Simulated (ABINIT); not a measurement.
Two runs on GaP (F-43m).

It takes space group F-43m (No. 216, cubic). The conventional cell has a = 5.450 Å, b = 5.450 Å, c = 5.450 Å, α = 90.00°, β = 90.00°, γ = 90.00°. Nearest to Ga lie 4 P at 2.36 Å. Nearest to P lie 4 Ga at 2.36 Å. Farther neighbours are not listed.

```
Ga P
1.0
     0.00000    2.72525    2.72525
     2.72525    0.00000    2.72525
     2.72525    2.72525    0.00000
Ga P
1 1
Direct
  0.00000 0.00000 0.00000
  0.25000 0.25000 0.25000
```

The cell and positions come from the Crystallography Open Database and are kept as given unless a step says otherwise.

The first (ABINIT, G0W0 on LDA, norm-conserving files, 4×4×4 mesh, 51 bands, screening to 122.5 eV, Godby-Needs plasmon pole) moved the gap on the mesh from 1.50 eV to 2.24 eV.

Q: What gap does the second give (ABINIT, one-shot COHSEX on LDA, norm-conserving files, 4×4×4 mesh, 51 bands, screening to 122.5 eV, static)?

2.66 eV, that is +0.42 eV from the first. The static limit lacks the factor Z and usually overshoots.

In the one-shot COHSEX run levels were corrected at 2 k points alone, so a gap called «on the mesh» is the least over those, and an edge elsewhere would be missed.

The 4×4×4 mesh is coarse for this cell, which bears on the long-range parts of exchange and screening.

Measured cost of this study's runs, whether or not they are used above (ABINIT, LDA, GaP, 2 atoms, k-mesh 4×4×4, cutoff 36 Ha), all on 1 thread of Arm Neoverse V1, shared host:

| run | bands | screening cutoff | frequencies | wall time |
| --- | --- | --- | --- | --- |
| states at fixed density | 55 | – | – | 29 s |
| screening | 51 | 4.5 Ha | plasmon pole | 25 s |
| G0W0 self-energy | 51 | 4.5 Ha | plasmon pole | 9.6 s |
| one-shot COHSEX self-energy | 51 | 4.5 Ha | – | 3.5 s |

Each time is that of one step. Some steps read the files of earlier runs, which need not all be listed here.

[Paths, hosts, dates, memory and timing lines, banners, echoed tables and standing remarks are left out of the program output.]

[Logs are printed without paths, hosts, clocks, repeated set-up lines and the standing remarks that a program may print on its own settings, such as how far it seeks lower states.]

[Runs of the session that timed out or met a known fault of the program may be left out.]

[Hosts, paths, dates, database ids (printed as entryN), source tags and the programs' standing remarks are cut or masked in the printed files.]

[G0W0 gaps are taken among the corrected bands and points alone; a level outside them can change the order at an edge.]

[Where the unnamed code stands beside ABINIT at settings called matched, ABINIT's density can come from a denser mesh and the files from another edition; pairs whose starting gaps differed by over 0.03 eV were left out, so agreement reads better than it is.]
